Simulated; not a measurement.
Planning a run of the program on Cu2O (Cuprite). The input:

```yaml
crystal:
  lattice:
    - [4.26, 0.0, 0.0]
    - [0.0, 4.26, 0.0]
    - [0.0, 0.0, 4.26]
  atoms:
    - { symbol: Cu, position: [0.25, 0.25, 0.25] }
    - { symbol: Cu, position: [0.25, 0.75, 0.75] }
    - { symbol: Cu, position: [0.75, 0.75, 0.25] }
    - { symbol: Cu, position: [0.75, 0.25, 0.75] }
    - { symbol: O, position: [0.0, 0.0, 0.0] }
    - { symbol: O, position: [0.5, 0.5, 0.5] }
kpoints:
  mp_grid: { grid: [4, 4, 4] }
  band_path:
    path: [[0.0, 0.0, 0.0], [0.0, 0.5, 0.0], [0.5, 0.5, 0.0], [0.5, 0.5, 0.5]]
    npoints: 1
hamiltonian:
  xc: hse06
scf:
  occupations: { method: fixed }
  n_extra_bands: 6
output:
  eigenvalues: true
```

The database entry behind the starting cell differs from later determinations by our own check (0.1 to 0.3 % short, probably kX units), so it need not match the best structure at ambient conditions.

```sh
dft run input.yaml --threads 4 --pin off --max-ram 138240MiB --backend cuda --events-out ev --progress --plain --runs-dir out --devices 1 --max-vram 26GiB
```

Estimate wall time and host memory on 1 × NVIDIA H100 80GB HBM3 (shared by 3 runs) with 4 threads of AMD EPYC 7R13 (Zen 3), shared host.

It took 18 s; on shared hardware allow 9.2 s to 37 s. Peak host memory was 1.3 GiB. The sizes that set the cost: 1503 plane waves a state, 10 irreducible k points and 15 SCF cycles.

Exact exchange couples every pair of k points and filled bands, so it costs far more than a semilocal run.

[Paths, hosts, dates, memory and timing lines, banners, echoed tables and standing remarks are left out of the program output.]

[Logs are printed without paths, hosts, clocks, repeated set-up lines and the standing remarks that a program may print on its own settings, such as how far it seeks lower states.]

[Runs of the session that timed out or met a known fault of the program may be left out.]

[Cells called generated may have been cut or substituted from an entry of the Crystallography Open Database or the Materials Project.]

[Hosts, paths, dates, database ids (printed as entryN), source tags and the programs' standing remarks are cut or masked in the printed files.]
